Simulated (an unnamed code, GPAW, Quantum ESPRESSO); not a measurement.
# Bands by layer and vacuum level of the (100) face of bcc Be (8-atom slab), part 4 of 8

Wanted: the bands by layer, the work function or ionisation potential, and valence spectra of the (100) face of bcc Be (8-atom slab).

unnamed code, Quantum ESPRESSO 7.5 and GPAW 26.7.0; DFT, PBEsol, plane-wave PAW, default files, scalar-relativistic (the session's first sound run).

So far, work function, upper face (eV): step 2 (relaxing the atoms, PBEsol) 3.35; step 3 (bands by layer, PBEsol) 3.31; step 5 (Quantum ESPRESSO: planar potential) 3.31.

## Step 6: Projected DOS and spectra

Level of this step: DFT, PBEsol, plane waves, ultrasoft GBRV pseudopotentials, scalar-relativistic (Quantum ESPRESSO).

projwfc.x splits the states by atom and shell, which the spectra need, since each shell has its own cross section.

Input file projwfc.in:

```
&projwfc
  prefix = 'pes'
  outdir = './tmp'
  filpdos = 'pes'
  ngauss = 0
  degauss = 0.01102
  DeltaE = 0.05
  Emin = -27.34
  Emax = 14.66
/
```

Launch:

```bash
$ OMP_NUM_THREADS=1 mpirun -n 8 projwfc.x -in projwfc.in > projwfc.out
```

The log of the run:

```text
[banner, memory and clock lines left out]
Program PROJWFC v.7.5 starts

          URL

     ./tmp/pes.save/

     IMPORTANT: XC functional enforced from input :
     Exchange-correlation= PBESOL
                           (   1   4  10   8   0   0   0)
     Any further DFT definition will be discarded
     Please, verify this is what you really want

     negative rho (up, down):  4.904E-05 0.000E+00

     Gaussian broadening (read from input): ngauss,degauss=   0    0.011020

     Calling projwave ....
     one sub-group per band group will be used

     linear algebra parallelized on   4 procs

  Problem Sizes
  natomwfc =           40
  nx       =           20
  nbnd     =           24
  nkstot   =           36
  npwx     =          553
  nkb      =          112

     Atomic states used for projection
     (read from pseudopotential files):

     state #   1: atom   1 (Be ), wfc  1 (l=0 m= 1)
     state #   2: atom   1 (Be ), wfc  2 (l=0 m= 1)
     state #   3: atom   1 (Be ), wfc  3 (l=1 m= 1)
     state #   4: atom   1 (Be ), wfc  3 (l=1 m= 2)
     state #   5: atom   1 (Be ), wfc  3 (l=1 m= 3)
     state #   6: atom   2 (Be ), wfc  1 (l=0 m= 1)
     state #   7: atom   2 (Be ), wfc  2 (l=0 m= 1)
     state #   8: atom   2 (Be ), wfc  3 (l=1 m= 1)
     state #   9: atom   2 (Be ), wfc  3 (l=1 m= 2)
     state #  10: atom   2 (Be ), wfc  3 (l=1 m= 3)
     state #  11: atom   3 (Be ), wfc  1 (l=0 m= 1)
     state #  12: atom   3 (Be ), wfc  2 (l=0 m= 1)
     state #  13: atom   3 (Be ), wfc  3 (l=1 m= 1)
     state #  14: atom   3 (Be ), wfc  3 (l=1 m= 2)
     state #  15: atom   3 (Be ), wfc  3 (l=1 m= 3)
     state #  16: atom   4 (Be ), wfc  1 (l=0 m= 1)
[...]
state #  33: atom   7 (Be ), wfc  3 (l=1 m= 1)
     state #  34: atom   7 (Be ), wfc  3 (l=1 m= 2)
     state #  35: atom   7 (Be ), wfc  3 (l=1 m= 3)
     state #  36: atom   8 (Be ), wfc  1 (l=0 m= 1)
     state #  37: atom   8 (Be ), wfc  2 (l=0 m= 1)
     state #  38: atom   8 (Be ), wfc  3 (l=1 m= 1)
     state #  39: atom   8 (Be ), wfc  3 (l=1 m= 2)
     state #  40: atom   8 (Be ), wfc  3 (l=1 m= 3)

 k =   0.0000000000  0.0000000000  0.0000000000
==== e(   1) =   -97.72123 eV ====
     psi = 0.480*[#   1]+0.480*[#  36]+0.011*[#   8]+0.011*[#  33]+0.005*[#   7]
          +0.005*[#  32]+0.003*[#  13]+0.003*[#  28]
    |psi|^2 = 1.000
==== e(   2) =   -97.72119 eV ====
     psi = 0.481*[#   1]+0.481*[#  36]+0.010*[#   8]+0.010*[#  33]+0.006*[#   7]
          +0.006*[#  32]+0.002*[#  13]+0.002*[#  28]
    |psi|^2 = 1.000
==== e(   3) =   -97.07656 eV ====
     psi = 0.464*[#  11]+0.464*[#  26]+0.012*[#  16]+0.012*[#  21]+0.009*[#   8]
          +0.009*[#  33]+0.006*[#  17]+0.006*[#  22]+0.005*[#   7]+0.005*[#  32]
          +0.001*[#   3]+0.001*[#  18]+0.001*[#  23]+0.001*[#  38]+0.001*[#   2]
          +0.001*[#  37]
    |psi|^2 = 1.000
==== e(   4) =   -97.07566 eV ====
     psi = 0.463*[#  11]+0.463*[#  26]+0.018*[#  18]+0.018*[#  23]+0.007*[#   8]
          +0.007*[#  33]+0.005*[#  16]+0.005*[#  21]+0.003*[#   7]+0.003*[#  32]
          +0.001*[#  12]+0.001*[#  27]
    |psi|^2 = 1.000
==== e(   5) =   -96.99674 eV ====
     psi = 0.456*[#  16]+0.456*[#  21]+0.014*[#  13]+0.014*[#  28]+0.013*[#  11]
          +0.013*[#  26]+0.009*[#  18]+0.009*[#  23]+0.006*[#  12]+0.006*[#  27]

    |psi|^2 = 1.000
==== e(   6) =   -96.97397 eV ====
     psi = 0.474*[#  16]+0.474*[#  21]+0.009*[#  17]+0.009*[#  22]+0.007*[#  11]
          +0.007*[#  26]+0.005*[#  18]+0.005*[#  23]+0.003*[#  13]+0.003*[#  28]
          +0.002*[#  12]+0.002*[#  27]
    |psi|^2 = 1.000
==== e(   7) =   -96.73193 eV ====
     psi = 0.474*[#   6]+0.474*[#  31]+0.007*[#  13]+0.007*[#  28]+0.006*[#   3]
          +0.006*[#  38]+0.005*[#   2]+0.005*[#  37]+0.004*[#  12]+0.004*[#  27]

    |psi|^2 = 1.000
==== e(   8) =   -96.73189 eV ====
     psi = 0.474*[#   6]+0.474*[#  31]+0.009*[#  13]+0.009*[#  28]+0.006*[#   3]
          +0.006*[#  38]+0.004*[#   2]+0.004*[#  37]+0.003*[#  12]+0.003*[#  27]
          +0.002*[#  18]+0.002*[#  23]+0.001*[#   7]+0.001*[#  32]
    |psi|^2 = 1.000
==== e(   9) =    -9.14650 eV ====
     psi = 0.172*[#  17]+0.172*[#  22]+0.134*[#  12]+0.134*[#  27]+0.077*[#   7]
          +0.077*[#  32]+0.031*[#   2]+0.031*[#  37]+0.025*[#   8]+0.025*[#  33]
          +0.022*[#   3]+0.022*[#  38]+0.013*[#  13]+0.013*[#  28]+0.012*[#  16]
          +0.012*[#  21]+0.009*[#  11]+0.009*[#  26]+0.004*[#   6]+0.004*[#  31]
          +0.002*[#  18]+0.002*[#  23]
    |psi|^2 = 0.999
==== e(  10) =    -8.38674 eV ====
     psi = 0.123*[#  18]+0.123*[#  23]+0.116*[#   7]+0.116*[#  32]+0.092*[#  12]
          +0.092*[#  27]+0.058*[#   2]+0.058*[#  37]+0.034*[#  13]+0.034*[#  28]
          +0.033*[#   3]+0.033*[#  38]+0.014*[#  17]+0.014*[#  22]+0.011*[#   6]
          +0.011*[#  11]+0.011*[#  26]+0.011*[#  31]+0.003*[#   1]+0.003*[#   8]
          +0.003*[#  33]+0.003*[#  36]+0.002*[#  16]+0.002*[#  21]
    |psi|^2 = 0.999
==== e(  11) =    -7.13212 eV ====
     psi = 0.175*[#  13]+0.175*[#  28]+0.084*[#   7]+0.084*[#  32]+0.076*[#   2]
          +0.076*[#  37]+0.047*[#  18]+0.047*[#  23]+0.040*[#  17]+0.040*[#  22]
          +0.032*[#   8]+0.032*[#  33]+0.019*[#   3]+0.019*[#  38]+0.009*[#   6]
          +0.009*[#  31]+0.008*[#  16]+0.008*[#  21]+0.006*[#   1]+0.006*[#  36]
          +0.003*[#  12]+0.003*[#  27]
    |psi|^2 = 0.999
==== e(  12) =    -5.43092 eV ====
     psi = 0.161*[#   8]+0.161*[#  33]+0.095*[#   2]+0.095*[#  37]+0.077*[#  13]
[...]
+0.001*[#   6]+0.001*[#  31]
    |psi|^2 = 0.998
==== e(  13) =    -3.44975 eV ====
     psi = 0.207*[#   8]+0.207*[#  33]+0.114*[#   2]+0.114*[#  37]+0.089*[#  18]
[...]
+0.003*[#  11]+0.003*[#  26]+0.003*[#  36]
    |psi|^2 = 0.992
==== e(  14) =    -1.40628 eV ====
     psi = 0.133*[#   3]+0.133*[#  38]+0.112*[#  13]+0.112*[#  28]+0.092*[#   2]
[...]
+0.019*[#  17]+0.019*[#  22]+0.007*[#   7]+0.007*[#  32]
    |psi|^2 = 0.976
==== e(  15) =     0.65022 eV ====
     psi = 0.280*[#   3]+0.280*[#  38]+0.127*[#  18]+0.127*[#  23]+0.041*[#   2]
[...]
+0.005*[#   8]+0.005*[#  33]+0.002*[#   7]+0.002*[#  32]
    |psi|^2 = 0.977
==== e(  16) =     2.76015 eV ====
     psi = 0.288*[#   3]+0.288*[#  38]+0.104*[#  13]+0.104*[#  28]+0.080*[#   8]
[...]
+0.002*[#  32]
    |psi|^2 = 0.992
[...]
+0.006*[#   2]+0.006*[#  37]+0.001*[#  17]+0.001*[#  22]
[...]
+0.001*[#   7]+0.001*[#  32]
[...]
+0.001*[#  36]
[...]
+0.012*[#  40]
[...]
+0.014*[#  25]
[...]
+0.014*[#  25]
[...]
k =   0.0000000000  0.0714285714  0.0000000000
[...]
+0.005*[#  32]+0.002*[#  13]+0.002*[#  28]
[...]
+0.004*[#  32]+0.002*[#  13]+0.002*[#  28]
[...]
+0.001*[#   3]+0.001*[#  18]+0.001*[#  23]+0.001*[#  38]
[...]
+0.002*[#  12]+0.002*[#  27]
[...]
+0.001*[#  19]+0.001*[#  20]+0.001*[#  24]+0.001*[#  25]
[...]
+0.002*[#  12]+0.002*[#  27]
[...]
+0.002*[#  18]+0.002*[#  23]+0.001*[#   7]+0.001*[#  32]
[...]
+0.001*[#   7]+0.001*[#  32]
[...]
+0.002*[#  40]+0.002*[#  18]+0.002*[#  23]
[...]
+0.002*[#  21]
[...]
+0.002*[#  19]+0.002*[#  20]+0.002*[#  24]+0.002*[#  25]
[...]
+0.001*[#   3]
[...]
+0.002*[#  11]+0.002*[#  26]
[...]
+0.001*[#  24]+0.001*[#  25]
[...]
+0.002*[#  30]+0.002*[#  32]
[...]
+0.002*[#  15]+0.002*[#  29]+0.002*[#  30]+0.002*[#  32]
[...]
+0.002*[#  32]+0.001*[#  17]+0.001*[#  22]
[...]
+0.001*[#  35]
[...]
+0.003*[#  33]+0.002*[#   2]+0.002*[#  37]
[...]
+0.012*[#  40]
[...]
+0.001*[#  27]
[...]
+0.014*[#  25]
[...]
k =   0.0000000000  0.1428571429  0.0000000000
[...]
+0.001*[#  40]
[...]
+0.001*[#  40]
[...]
+0.001*[#  38]
[...]
+0.001*[#  15]+0.001*[#  29]+0.001*[#  30]
[...]
+0.002*[#  12]+0.002*[#  27]
[...]
+0.001*[#  29]+0.001*[#  30]
[...]
+0.004*[#  31]+0.001*[#  18]+0.001*[#  23]
[...]
+0.006*[#   1]+0.006*[#  36]+0.002*[#  12]+0.002*[#  27]
[...]
+0.002*[#  17]+0.002*[#  22]
[...]
+0.001*[#   5]+0.001*[#  39]+0.001*[#  40]
[...]
+0.006*[#  13]+0.006*[#  28]+0.001*[#  18]+0.001*[#  23]
[...]
k =   0.0000000000  0.2142857143  0.0000000000
[...]
+0.002*[#   7]+0.002*[#  32]+0.002*[#  39]+0.002*[#  40]
[...]
+0.001*[#   7]+0.001*[#  17]+0.001*[#  22]+0.001*[#  32]
[...]
+0.001*[#  24]+0.001*[#  25]
[...]
+0.002*[#  30]+0.002*[#  12]+0.002*[#  27]
[...]
+0.001*[#   9]+0.001*[#  10]+0.001*[#  34]+0.001*[#  35]
[...]
+0.002*[#  30]+0.002*[#   2]+0.002*[#  37]
[...]
+0.006*[#   1]+0.006*[#  36]+0.001*[#  12]+0.001*[#  27]
[...]
+0.002*[#  38]+0.002*[#  16]+0.002*[#  21]
[...]
+0.002*[#  27]+0.002*[#   8]+0.002*[#  33]
[...]
k =   0.0000000000  0.2857142857  0.0000000000
[...]
k =   0.0000000000  0.3571428571  0.0000000000
[...]
k =   0.0000000000  0.4285714286  0.0000000000
[...]
k =   0.0000000000 -0.5000000000  0.0000000000
[...]
k =   0.0714285714  0.0714285714  0.0000000000
[...]
k =   0.0714285714  0.1428571429  0.0000000000
[...]
+0.001*[#   9]+0.001*[#  10]+0.001*[#  34]+0.001*[#  35]
[...]
+0.011*[#   4]+0.011*[#   5]+0.012*[#  17
[... cut ...]
[#  30]+0.019*[#   7]+0.019*[#  32]+0.010*[#   9]
[...]
+0.003*[#  37]+0.002*[#  13]+0.002*[#  28]
[...]
+0.003*[#  37]+0.002*[#  13]+0.002*[#  28]
[...]
k =   0.2857142857  0.2857142857  0.0000000000
[...]
+0.002*[#  39]+0.002*[#  40]+0.001*[#   8]+0.001*[#  33]
[...]
+0.002*[#  39]+0.002*[#  40]+0.001*[#   8]+0.001*[#  33]
[...]
+0.001*[#  15]+0.001*[#  29]+0.001*[#  30]
[...]
+0.004*[#  33]+0.003*[#   1]+0.003*[#  36]
[...]
+0.003*[#   3]+0.003*[#  38]+0.002*[#   1]+0.002*[#  36]
[...]
+0.006*[#  22]
[...]
+0.012*[#  40]
[...]
+0.014*[#  25]
[...]
+0.011*[#  34]+0.011*[#  35]
[...]
+0.077*[#  39]+0.077*[#  40]
[...]
+0.001*[#  22]+0.001*[#  33]
[...]
+0.018*[#  35]
[...]
+0.003*[#  23]+0.002*[#  17]+0.002*[#  22]
[...]
+0.003*[#  30]+0.002*[#  18]+0.002*[#  23]
[...]
+0.009*[#  35]
[...]
+0.002*[#  13]+0.002*[#  28]+0.001*[#  12]+0.001*[#  27]
[...]
k =   0.2857142857  0.3571428571  0.0000000000
[...]
+0.001*[#  39]+0.001*[#  40]
[...]
+0.001*[#  39]+0.001*[#  40]
[...]
+0.001*[#  30]
[...]
+0.001*[#  19]+0.001*[#  20]+0.001*[#  24]+0.001*[#  25]
[...]
+0.001*[#  28]
[...]
==== e(   6) =   -96.98058 eV ====
     psi = 0.492*[#  16]+0.492*[#  21]+0.004*[#  17]+0.004*[#  22]+0.001*[#  14]
          +0.001*[#  15]+0.001*[#  29]+0.001*[#  30]
    |psi|^2 = 1.000
==== e(   7) =   -96.72934 eV ====
     psi = 0.488*[#   6]+0.488*[#  31]+0.003*[#   7]+0.003*[#  32]+0.002*[#   4]
[...]
+0.001*[#  29]+0.001*[#  30]
    |psi|^2 = 1.000
==== e(   8) =   -96.72928 eV ====
     psi = 0.488*[#   6]+0.488*[#  31]+0.003*[#   7]+0.003*[#  32]+0.002*[#   4]
[...]
+0.001*[#  29]+0.001*[#  30]
    |psi|^2 = 1.000
==== e(   9) =    -5.52057 eV ====
     psi = 0.081*[#  19]+0.081*[#  20]+0.081*[#  24]+0.081*[#  25]+0.060*[#  14]
[...]
+0.002*[#  31]
    |psi|^2 = 0.998
==== e(  10) =    -4.76602 eV ====
     psi = 0.068*[#   9]+0.068*[#  10]+0.068*[#  34]+0.068*[#  35]+0.059*[#  14]
[...]
+0.003*[#  33]+0.002*[#   1]+0.002*[#  36]
    |psi|^2 = 0.998
==== e(  11) =    -3.53548 eV ====
     psi = 0.074*[#  13]+0.074*[#  28]+0.057*[#   9]+0.057*[#  10]+0.057*[#  34]
[...]
+0.002*[#  16]+0.002*[#  21]
    |psi|^2 = 0.996
==== e(  12) =    -1.90209 eV ====
     psi = 0.072*[#   8]+0.072*[#  33]+0.059*[#  18]+0.059*[#  23]+0.049*[#   4]
          +0.049*[#   5]+0.049*[#  39]+0.049*[#  40]+0.042*[#  13]+0.042*[#  28]
          +0.040*[#   2]+0.040*[#  37]+0.032*[#  14]+0.032*[#  15]+0.032*[#  29]
          +0.032*[#  30]+0.022*[#  19]+0.022*[#  20]+0.022*[#  24]+0.022*[#  25]
          +0.019*[#   9]+0.019*[#  10]+0.019*[#  34]+0.019*[#  35]+0.016*[#  12]
          +0.016*[#  27]+0.013*[#  17]+0.013*[#  22]+0.006*[#   7]+0.006*[#  32]
          +0.003*[#   3]+0.003*[#  38]+0.001*[#   1]+0.001*[#  36]
    |psi|^2 = 0.996
==== e(  13) =    -0.99893 eV ====
     psi = 0.108*[#  19]+0.108*[#  20]+0.108*[#  24]+0.108*[#  25]+0.078*[#  14]
          +0.078*[#  15]+0.078*[#  29]+0.078*[#  30]+0.039*[#   9]+0.039*[#  10]
          +0.039*[#  34]+0.039*[#  35]+0.011*[#   4]+0.011*[#   5]+0.011*[#  39]
          +0.011*[#  40]+0.009*[#  17]+0.009*[#  22]+0.008*[#  12]+0.008*[#  27]
          +0.005*[#   7]+0.005*[#  32]+0.002*[#  13]+0.002*[#  28]
    |psi|^2 = 0.998
```

This step gave:

```
share of occupied states in no projected shell : 0.005 of the occupied states in the window
DOS at the Fermi level                         : 0.8472 states/eV/cell
```

The DOS has structure finer than the step of the table below, so its rows give means over 0.5 eV, whole bins alone (the curve runs from -13.6 to 1.97 eV). Peaks (eV: height): total -7.33: 1.84, -6.63: 2.06, -5.33: 2.92, -4.53: 2.58, -3.73: 2.82, -1.73: 1.75, 0.57: 4.79; Be 2p -6.63: 1.61, -5.33: 2.42, -4.53: 2.28, -3.73: 2.54, -3.03: 1.85, -1.73: 1.65, 0.57: 3.20; Be 2s -10.93: 0.395, -9.53: 0.528, -7.33: 0.459, -6.63: 0.447, -5.33: 0.489, 0.57: 1.53.

DOS against E, zero at the Fermi level; means over each step; values in states/eV/cell:

```
E (eV)   total   Be 2p   Be 2s
 -12.5       0       0  1.8e-6
 -12.0  0.0614  0.0127  0.0487
 -11.5   0.346   0.120   0.225
 -11.0   0.580   0.286   0.293
 -10.5   0.712   0.409   0.302
 -10.0   0.707   0.441   0.264
  -9.5    1.21   0.793   0.415
  -9.0    1.00   0.692   0.310
  -8.5    1.13   0.808   0.320
  -8.0    1.26   0.905   0.349
  -7.5    1.64    1.21   0.422
  -7.0    1.32    1.00   0.314
  -6.5    1.65    1.29   0.353
  -6.0    1.84    1.46   0.376
  -5.5    2.22    1.83   0.380
  -5.0    1.79    1.52   0.252
  -4.5    2.10    1.85   0.245
  -4.0    2.51    2.23   0.261
  -3.5    2.44    2.20   0.223
  -3.0    1.78    1.65   0.117
  -2.5    1.79    1.69  0.0923
  -2.0    1.29    1.21  0.0621
  -1.5    1.13    1.07  0.0437
  -1.0   0.654   0.632  0.0173
  -0.5   0.458   0.444  0.0118
   0.0    1.38    1.07   0.292
   0.5    4.10    2.73    1.32
   1.0    3.17    2.41   0.720
   1.5    1.12   0.925   0.178
```

(Continued in part 5 of 8.)

[Logs are printed without paths, hosts, clocks, repeated set-up lines and the standing remarks that a program may print on its own settings, such as how far it seeks lower states.]

[Hosts, paths, dates, database ids (printed as entryN), source tags and the programs' standing remarks are cut or masked in the printed files.]

[Maps of the electrostatic potential energy from the unnamed code leave out the sawtooth potential of an applied field or a dipole correction, so their vacuum need not be flat; work functions include it.]
